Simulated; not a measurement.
# PbI2: optical spectrum from first principles, part 2 of 2

Wanted: where PbI2 starts to absorb, how strongly, and its refractive index.

DFT, PBE, plane-wave PAW, default files, scalar-relativistic, independent-particle optical response without local fields.

So far. Step 2 (Ground state and bands): There is a gap, 2.22 eV on the path, so no carriers' term is needed. The cell is left with a pressure of 1.8 GPa and forces up to 0.17 eV/Å, as it stands unrelaxed at this level.

### 3. Spectrum

With the density converged, the vertical transitions are summed over the zone.

This step: DFT, PBE, plane-wave PAW, default files, scalar-relativistic, independent-particle optical response without local fields.

Contents of input.yaml:

```yaml
crystal:
  lattice:
    - [4.555, 0.0, 0.0]
    - [-2.2775, 3.9447457142, 0.0]
    - [0.0, 0.0, 6.977]
  atoms:
    - { symbol: Pb, position: [0.0, 0.0, 0.0] }
    - { symbol: I, position: [0.6666666667, 0.3333333333, 0.735] }
    - { symbol: I, position: [0.3333333333, 0.6666666667, 0.265] }
kpoints:
  mp_grid: { grid: [6, 6, 4] }
scf:
  occupations: { method: fixed }
hamiltonian:
  xc: pbe
  pseudopotentials: { kind: paw }
output:
  optics:
    e_range: [0, 22]
    de: 0.05
    sigma: 0.2
    nscf_kmesh: { grid: [9, 9, 5] }
    bands: { spectra_wanted_up_to: 22 }
```

The run is started by

```sh
$ dft run input.yaml --threads 4 --pin off --max-ram 8192MiB --backend cpu --events-out ev --progress --plain --runs-dir out
```

Numbers of over 12 decimals in the logs are rounded to 6 here.

What it wrote:

```text
[...]
Crystal: 3 atoms, lattice volume = 125.365 Å³
Basis set: ecut = 420 eV, 2453 PW (Γ)
Bands: 29, of which v1, the nominal top of the filled ones, is band 24 counted from 1 (23 counted from 0)
Symmetry: 12 space group operations
[...]
k-points: 24 of 144
[...]
SCF iter   1: F=—  HF=-26934.182919 eV  |F-HF|=—  |Δ(HF+E_count)|=         —  Δρ=6.29e-4  dr2=3.47e-4  ethr=1.77e-3  ⟨swp⟩=5.2  Hψ=2601  notcnv=0  defer=63
[...]
SCF iter  10: F=-26934.181350 eV  HF=-26934.181350 eV  |F-HF|=1.09e-11  |Δ(HF+E_count)|=  5.09e-11  Δρ=3.01e-8  dr2=7.12e-13  ethr=1.00e-12  ⟨swp⟩=10.2  Hψ=3843  notcnv=0
SCF 1 converged in 10 iterations: F = -26934.181350 eV  dr2 = 7.12e-13
[...]
NSCF: frozen V_eff on 50 k-points
[...]
output.optics: what the bands over the 89 summed would add to eps1, eps2 and the energy-loss function is held between a lower and an upper bound (6 Lanczos steps). eps1, eps2 and their loss function (loss_summed_bands) are given on every row as the summed bands alone make them. Along an axis, on a row where the two bounds hold the loss function to about 1 % of the greater of itself and 0.5 % of |1/eps|, its cell (loss_completed) is given, with the completed eps1 and eps2 that it is formed of (a cell that is left empty reads nan in the table and null in the record). The two bounds hold it so along every axis on all 441 rows up to 22.000 eV. [rest of the remark cut]
SCF converged after 10 iterations
Free energy (F): -26934.181350 eV
[...]
Internal energy: -26934.181350 eV  (E = F + TS)
E sigma→0 (E₀):  -26934.181350 eV
Fermi energy:    5.162561 eV
[...]
--- Band table (eV; the first three rows and the last of 24) ---
  k-point 0: bands = [... 20 lower, 4.1314, 4.2225, 4.2225, 4.4456, 7.6208, 8.5174, 8.5174, 11.5697, ... 1 higher]
  k-point 1: bands = [... 20 lower, 4.0422, 4.3331, 4.3331, 4.8959, 7.5014, 8.4220, 8.4220, 11.6840, ... 1 higher]
  k-point 2: bands = [... 20 lower, 3.9965, 4.4008, 4.4008, 5.1626, 7.3783, 8.3307, 8.3307, 11.5786, ... 1 higher]
  k-point 23: bands = [... 20 lower, 2.4819, 4.3862, 4.3862, 5.0775, 8.5341, 8.5341, 9.3304, 12.2156, ... 1 higher]
```

Run time: 64 s. Hardware: 4 threads of Intel Xeon Platinum 8488C (Sapphire Rapids), shared host; peak memory 1.7 GiB.

Read-outs, printed or worked out from the files:

```
electronic dielectric constant ε∞, mean over x, y and z (by symmetry where fewer were run)                                                          : 7.202
absorption onset, first axis (α over 10⁴ cm⁻¹, or the direct gap if that lies higher)                                                               : 2.569 eV
main peak of Im epsilon, first axis                                                                                                                 : 4.137 eV
photocurrent from vertical transitions in a film 500 nm thick on a perfect mirror (two passes), AM1.5G, no front reflection, all carriers collected : 6.117 mA/cm²
least direct gap on the mesh                                                                                                                        : 2.286 eV
bands summed                                                                                                                                        : 89
spectra valid up to                                                                                                                                 : 31.14 eV
program's estimate of the k-sum error in Im epsilon                                                                                                 : 0.11 %
electrons in the f-sum                                                                                                                              : 41.41
```

Im ε against photon energy; read off at these points:

| photon energy (eV) | E ∥ x or y | E ∥ z |
| --- | --- | --- |
| 1.50 | 0 | 0 |
| 2.00 | 3.1e-4 | 0.0107 |
| 2.50 | 0.151 | 0.506 |
| 3.00 | 2.94 | 2.10 |
| 3.50 | 16.5 | 7.86 |
| 4.00 | 18.2 | 16.8 |
| 4.15 | 18.5 | 19.5 |
| 4.30 | 17.5 | 20.9 |
| 4.50 | 13.2 | 18.7 |
| 5.00 | 6.24 | 9.32 |
| 5.50 | 3.04 | 3.47 |
| 6.00 | 1.96 | 1.68 |
| 6.50 | 1.87 | 0.475 |
| 7.00 | 1.74 | 1.01 |
| 7.50 | 5.35 | 3.24 |
| 7.65 | 5.81 | 4.61 |
| 7.75 | 5.53 | 4.87 |
| 8.00 | 3.81 | 4.40 |
| 8.50 | 2.96 | 4.58 |
| 9.00 | 2.74 | 3.18 |
| 9.50 | 2.31 | 3.12 |
| 10.00 | 2.37 | 2.96 |
| 10.50 | 2.35 | 2.60 |
| 11.00 | 2.30 | 1.97 |
| 11.50 | 1.78 | 1.52 |
| 12.00 | 1.21 | 1.21 |
| 12.50 | 0.804 | 0.706 |
| 13.00 | 0.644 | 0.627 |
| 13.50 | 0.578 | 0.556 |
| 14.00 | 0.541 | 0.478 |
| 14.50 | 0.528 | 0.543 |
| 15.00 | 0.596 | 0.555 |
| 15.50 | 0.755 | 0.551 |
| 16.00 | 0.486 | 0.441 |
| 16.50 | 0.409 | 0.352 |
| 17.00 | 0.330 | 0.299 |
| 17.50 | 0.298 | 0.281 |
| 18.00 | 0.258 | 0.262 |
| 18.50 | 0.257 | 0.271 |
| 19.00 | 0.366 | 0.439 |
| 19.50 | 0.667 | 0.677 |
| 20.00 | 0.803 | 0.724 |
| 20.50 | 0.355 | 0.382 |
| 21.00 | 0.156 | 0.159 |
| 21.50 | 0.128 | 0.146 |
| 22.00 | 0.118 | 0.134 |

The Re ε by photon energy:

| photon energy (eV) | E ∥ x or y | E ∥ z |
| --- | --- | --- |
| 0 | 7.33 | 6.95 |
| 1 | 7.69 | 7.26 |
| 2 | 9.23 | 8.61 |
| 3 | 16.3 | 12.7 |
| 4 | 4.46 | 12.1 |
| 5 | -4.41 | -6.30 |
| 6 | -0.851 | -2.38 |
| 7 | 1.94 | 1.83 |
| 8 | -1.07 | 1.21 |
| 9 | -0.467 | -0.472 |
| 10 | -0.126 | -0.615 |
| 11 | -0.702 | -1.24 |
| 12 | -0.944 | -1.06 |
| 13 | -0.363 | -0.385 |
| 14 | 0.0167 | -0.0281 |
| 15 | 0.266 | 0.125 |
| 16 | 0.0962 | 0.15 |
| 17 | 0.286 | 0.325 |
| 18 | 0.472 | 0.515 |
| 19 | 0.770 | 0.802 |
| 20 | 0.320 | 0.364 |
| 21 | 0.328 | 0.341 |
| 22 | 0.541 | 0.544 |

Values under 1 per cm are given as 1. The absorption coefficient by photon energy:

| photon energy (eV) | E ∥ x or y (1/cm) | E ∥ z (1/cm) |
| --- | --- | --- |
| 0.00 | 1 | 1 |
| 1.00 | 1 | 1 |
| 2.00 | 10.5 | 369 |
| 3.00 | 1.1e5 | 89342 |
| 4.00 | 1.1e6 | 8.4e5 |
| 5.00 | 1.2e6 | 1.5e6 |
| 6.00 | 7.4e5 | 9.9e5 |
| 7.00 | 4.1e5 | 2.6e5 |
| 8.00 | 1.3e6 | 1.1e6 |
| 9.00 | 1.2e6 | 1.2e6 |
| 10.00 | 1.1e6 | 1.4e6 |
| 11.00 | 1.4e6 | 1.5e6 |
| 12.00 | 1.4e6 | 1.4e6 |
| 13.00 | 9.8e5 | 9.9e5 |
| 14.00 | 7.3e5 | 7.1e5 |
| 15.00 | 6.7e5 | 7.2e5 |
| 16.00 | 7.2e5 | 6.4e5 |
| 17.00 | 4.7e5 | 4.2e5 |
| 18.00 | 3.3e5 | 3.2e5 |
| 19.00 | 3.9e5 | 4.6e5 |
| 20.00 | 1.1e6 | 9.6e5 |
| 21.00 | 2.8e5 | 2.8e5 |
| 22.00 | 1.8e5 | 2.0e5 |

The loss function −Im 1/ε at q → 0 has structure finer than the step of the table below, so its rows give means over 0.5 eV, whole bins alone (the curve runs from 0 to 22 eV). Peaks (eV: height): E ∥ x or y 6.35: 0.533, 13.90: 1.86, 16.10: 2.00, 20.55: 2.25; E ∥ z 6.55: 2.14, 14.10: 2.10, 16.20: 2.11, 20.65: 2.14.

Table of loss function −Im 1/ε at q → 0 by energy loss; means over each step:

| energy loss (eV) | E ∥ x or y | E ∥ z |
| --- | --- | --- |
| 1.5 | 0 | 0 |
| 2.0 | 2.2e-5 | 4.0e-4 |
| 2.5 | 0.00162 | 0.00504 |
| 3.0 | 0.0112 | 0.0132 |
| 3.5 | 0.0321 | 0.0269 |
| 4.0 | 0.0510 | 0.0391 |
| 4.5 | 0.0655 | 0.0531 |
| 5.0 | 0.106 | 0.0729 |
| 5.5 | 0.169 | 0.103 |
| 6.0 | 0.415 | 0.204 |
| 6.5 | 0.505 | 0.976 |
| 7.0 | 0.280 | 0.258 |
| 7.5 | 0.163 | 0.143 |
| 8.0 | 0.245 | 0.204 |
| 8.5 | 0.330 | 0.222 |
| 9.0 | 0.356 | 0.298 |
| 9.5 | 0.419 | 0.318 |
| 10.0 | 0.421 | 0.327 |
| 10.5 | 0.413 | 0.337 |
| 11.0 | 0.400 | 0.370 |
| 11.5 | 0.426 | 0.461 |
| 12.0 | 0.519 | 0.479 |
| 12.5 | 0.742 | 0.737 |
| 13.0 | 1.17 | 1.15 |
| 13.5 | 1.60 | 1.56 |
| 14.0 | 1.84 | 2.03 |
| 14.5 | 1.73 | 1.74 |
| 15.0 | 1.41 | 1.70 |
| 15.5 | 1.30 | 1.70 |
| 16.0 | 1.90 | 2.01 |
| 16.5 | 1.98 | 1.89 |
| 17.0 | 1.73 | 1.51 |
| 17.5 | 1.30 | 1.06 |
| 18.0 | 0.900 | 0.783 |
| 18.5 | 0.607 | 0.547 |
| 19.0 | 0.514 | 0.535 |
| 19.5 | 0.707 | 0.793 |
| 20.0 | 1.13 | 1.14 |
| 20.5 | 2.12 | 1.97 |
| 21.0 | 1.29 | 1.23 |
| 21.5 | 0.566 | 0.582 |

Refractive index n and extinction k against photon energy:

| photon energy (eV) | n, E ∥ x or y | k, E ∥ x or y | n, E ∥ z | k, E ∥ z |
| --- | --- | --- | --- | --- |
| 0 | 2.71 | 0 | 2.64 | 0 |
| 2 | 3.04 | 5.2e-5 | 2.93 | 0.00182 |
| 4 | 3.41 | 2.67 | 4.05 | 2.07 |
| 6 | 0.802 | 1.22 | 0.517 | 1.63 |
| 8 | 1.20 | 1.59 | 1.70 | 1.30 |
| 10 | 1.06 | 1.12 | 1.10 | 1.35 |
| 12 | 0.543 | 1.11 | 0.525 | 1.16 |
| 14 | 0.528 | 0.512 | 0.475 | 0.504 |
| 16 | 0.544 | 0.447 | 0.555 | 0.398 |
| 18 | 0.711 | 0.181 | 0.739 | 0.177 |
| 20 | 0.770 | 0.522 | 0.766 | 0.473 |
| 22 | 0.740 | 0.0799 | 0.743 | 0.0901 |

Optical constants at common wavelengths, from n + ik = √ε:

| wavelength (nm) | n xy | k xy | R (%) xy | 1/α xy | n z | k z | R (%) z | 1/α z |
| --- | --- | --- | --- | --- | --- | --- | --- | --- |
| 1064 | 2.80 | 0.000 | 22.4 | over 1 mm | 2.72 | 0.000 | 21.3 | over 1 mm |
| 532 | 3.23 | 0.005 | 27.8 | 8.1 µm | 3.11 | 0.040 | 26.3 | 1.0 µm |
| 450 | 3.69 | 0.124 | 32.9 | 288 nm | 3.39 | 0.182 | 29.7 | 196 nm |
| 405 | 4.16 | 0.462 | 38.0 | 70 nm | 3.65 | 0.335 | 32.8 | 96 nm |
| 365 | 4.51 | 1.509 | 44.7 | 19 nm | 3.96 | 0.825 | 37.3 | 35 nm |
| 308 | 3.37 | 2.712 | 49.1 | 9.0 nm | 4.03 | 2.141 | 46.1 | 11 nm |
| 248 | 1.27 | 2.456 | 54.6 | 8.0 nm | 1.57 | 2.962 | 59.1 | 6.7 nm |

A film 1 µm thick would pass 45 % of daylight and look yellow in transmission (x = 0.458, y = 0.483). A larger true gap would move the edge to shorter wavelengths and change the colour.

At 1064 nm the birefringence n(z) − n(x) is -0.082: the crystal is uniaxial negative at this level.

The f-sum over the summed bands holds 41.4 of the cell's 48 electrons outside the frozen cores, 34 of which lie in bands more than 12 eV below the Fermi level, whose transitions come at higher energies. Up to 22 eV the strength has a mean oscillator energy of 5.9 eV, well above the main peak, so higher transitions carry much of it.

### 4. Static response with local fields

A static field by perturbation theory: the induced potential is included, and the Born charges come with it.

This step: DFT, PBE, plane-wave PAW, default files, scalar-relativistic, static field response by perturbation theory with local fields.

Changes to input.yaml since step 3:

```diff
@@ -16,8 +16,2 @@
   pseudopotentials: { kind: paw }
-output:
-  optics:
-    e_range: [0, 22]
-    de: 0.05
-    sigma: 0.2
-    nscf_kmesh: { grid: [9, 9, 5] }
-    bands: { spectra_wanted_up_to: 22 }
+dielectric: {}
```

What it wrote:

```text
[...]
Crystal: 3 atoms, lattice volume = 125.365 Å³
Basis set: ecut = 420 eV, 2453 PW (Γ), exchange–correlation on 64×64×96 points (8 copies of the dense FFT grid, shifted against one another)
Bands: 29, of which v1, the nominal top of the filled ones, is band 24 counted from 1 (23 counted from 0)
Symmetry: 12 space group operations
k-points: 47 of 144 (irreducible under 2 space group operations, time reversal used)
[...]
SCF iter   1: F=—  HF=-26934.182853 eV  |F-HF|=—  |Δ(HF+E_count)|=         —  Δρ=6.27e-4  dr2=3.45e-4  ethr=1.77e-3  ⟨swp⟩=5.2  Hψ=5094  notcnv=0  defer=127
[...]
SCF iter  10: F=-26934.181339 eV  HF=-26934.181339 eV  |F-HF|=1.09e-11  |Δ(HF+E_count)|=  6.91e-11  Δρ=2.91e-8  dr2=7.01e-13  ethr=1.00e-12  ⟨swp⟩=11.6  Hψ=6397  notcnv=0
SCF 1 converged in 10 iterations: F = -26934.181339 eV  dr2 = 7.01e-13
[...]
DFPT response loops at Γ: preconditioner auto → Resta (q_TF=auto, 2.325 Å⁻¹)  ε∞=5.2 (no band partly filled); β = 1.00, the filter's whole step (`scf.mixing.beta` (0.50) is not read by the response loops at its default; to damp them type it under 1.00, their step now; it binds the ground state too); Broyden in place of MSR1
── the response to a field inside a basis, on 6×6×4 k-points: an SCF that follows is theirs, and a resumed run solves both again ──
Bands: 25, of which v1, the nominal top of the filled ones, is band 24 counted from 1 (23 counted from 0)
k-points: 42 of 144 (irreducible under 4 space group operations)
[...]
Eigensolver: Dense (42 Hₖ)
SCF iter   1: F=—  HF=-26934.171743 eV  |F-HF|=—  |Δ(HF+E_count)|=         —  Δρ=6.24e-5  dr2=1.70e-6  ethr=1.00e-1
[...]
SCF iter   3: F=-26934.171748 eV  HF=-26934.171748 eV  |F-HF|=2.39e-8  |Δ(HF+E_count)|=   1.38e-6  Δρ=4.44e-6  dr2=3.18e-8  ethr=9.45e-10
SCF 1 converged in 3 iterations: F = -26934.171748 eV  dr2 = 3.18e-8
[...]
SCF converged after 10 iterations
Free energy (F): -26934.181339 eV
[...]
Internal energy: -26934.181339 eV  (E = F + TS)
E sigma→0 (E₀):  -26934.181339 eV
Fermi energy:    5.162559 eV
[...]
--- Band table (eV; the first three rows and the last of 47) ---
  k-point 0: bands = [... 20 lower, 4.1314, 4.2225, 4.2225, 4.4456, 7.6208, 8.5174, 8.5174, 11.5696, ... 1 higher]
  k-point 1: bands = [... 20 lower, 4.0422, 4.3331, 4.3331, 4.8959, 7.5014, 8.4220, 8.4220, 11.6839, ... 1 higher]
  k-point 2: bands = [... 20 lower, 3.9965, 4.4008, 4.4008, 5.1626, 7.3783, 8.3307, 8.3307, 11.5786, ... 1 higher]
  k-point 46: bands = [... 20 lower, 3.0139, 3.7651, 4.2791, 4.8552, 8.4529, 9.0744, 9.3371, 10.9181, ... 1 higher]
--- Dielectric response (ions clamped): 3 representative field directions + reference, inside a basis on a mesh of 144 k-points (Σ response iterations 18) ---
  ε∞ (high-frequency dielectric tensor):
        6.715823    -0.000000    -0.000000
       -0.000000     6.715823     0.000000
       -0.000000     0.000000     4.981526
  Born effective charges Z* (e; rows j = field, columns β = displacement):
    site 0:
         4.08580   -0.00000    0.00000
        -0.00000    4.08580    0.00000
         0.00000   -0.00000    1.80849
    site 1:
        -2.04290    0.00000    0.00000
         0.00000   -2.04290   -0.00000
         0.00000    0.00000   -0.90424
    site 2:
        -2.04290    0.00000   -0.00000
         0.00000   -2.04290   -0.00000
         0.00000    0.00000   -0.90424
  Z* charge neutrality: 7.578e-3 e pre-enforcement
  solved inside a basis spanned on kpoints, on 6×6×4 k-points, its susceptibility summed on 12×12×6: ε∞ is read to err by 2.2e-2, Z* by 2.7e-2 e (field_mesh: kpoints solves on kpoints); Z* is corrected for what the basis lacks
```

Elapsed: 51 s, on 4 threads; peak memory 1.1 GiB; 3.1 min of CPU time.

Numbers from this step:

| Item | Value |
| --- | --- |
| electronic dielectric constant ε∞, mean over x, y and z (by symmetry where fewer were run) | 6.138 |

ε∞ with local fields:

```
6.72 0.00 0.00
0.00 6.72 0.00
0.00 0.00 4.98
```

Diagonal elements. Born, by row:

| atom | Z*xx (e) | Z*yy (e) | Z*zz (e) |
| --- | --- | --- | --- |
| Pb1 | 4.086 | 4.086 | 1.808 |
| I2 | -2.043 | -2.043 | -0.904 |
| I3 | -2.043 | -2.043 | -0.904 |

Mean Born charges are Pb +3.33 and I -1.66, against formal valences of +2 and -1. They are far from isotropic: Pb has +4.09, +4.09 and +1.81 along x, y and z.

### 5. Summary of results

```
gap on the path                                                                                                                                     : 2.22 eV
least direct gap on the path                                                                                                                        : 2.22 eV
electronic dielectric constant ε∞, mean over x, y and z (by symmetry where fewer were run) (independent particles)                                  : 7.20
absorption onset, first axis (α over 10⁴ cm⁻¹, or the direct gap if that lies higher)                                                               : 2.57 eV
main peak of Im epsilon, first axis                                                                                                                 : 4.14 eV
photocurrent from vertical transitions in a film 500 nm thick on a perfect mirror (two passes), AM1.5G, no front reflection, all carriers collected : 6.12 mA/cm²
electronic dielectric constant ε∞, mean over x, y and z (by symmetry where fewer were run) (static response with local fields)                      : 6.14
```

**Reading.** At this level (PBE, independent particles) PbI2 has a mean ε∞ = 7.20 (6.14 with local fields) and n = 2.75 at 1550 nm (E ∥ x); absorption sets in near 2.6 eV, and Im ε peaks at 4.1 eV (E ∥ x). The gap on the path is direct, 2.22 eV. The absorption coefficient passes 10⁴ cm⁻¹ at 2.57 eV, inside the visible range. Distinct maxima of Im ε, read by a parabola through the highest points, lie at 4.14 eV (19) and 7.64 eV (5.8) for E ∥ x or y. The static values by axis are 7.33 (xy), 6.95 (z). The f-sum over the summed bands holds 41.4 of the cell's 48 electrons outside the frozen cores, 34 of which lie in bands more than 12 eV below the Fermi level, whose transitions come at higher energies. Up to 22 eV the strength has a mean oscillator energy of 5.9 eV, well above the main peak, so higher transitions carry much of it. A film 1 µm thick would pass 45 % of daylight and look yellow in transmission (x = 0.458, y = 0.483). A larger true gap would move the edge to shorter wavelengths and change the colour. At 1064 nm the birefringence n(z) − n(x) is -0.082: the crystal is uniaxial negative at this level. In the base spectrum excitons and phonon-assisted transitions are missing, and so are local fields; PBE gaps are as a rule too small, which pulls the onset down and ε∞ up, while the missing spin-orbit coupling works the other way with such heavy atoms. In the base run ε includes the program's bounded estimate of what the bands above those summed add. Spin-orbit coupling is left out although heavy atoms are present.

[Logs are printed without paths, hosts, clocks, repeated set-up lines and the standing remarks that a program may print on its own settings, such as how far it seeks lower states.]

[Hosts, paths, dates, database ids (printed as entryN), source tags and the programs' standing remarks are cut or masked in the printed files.]
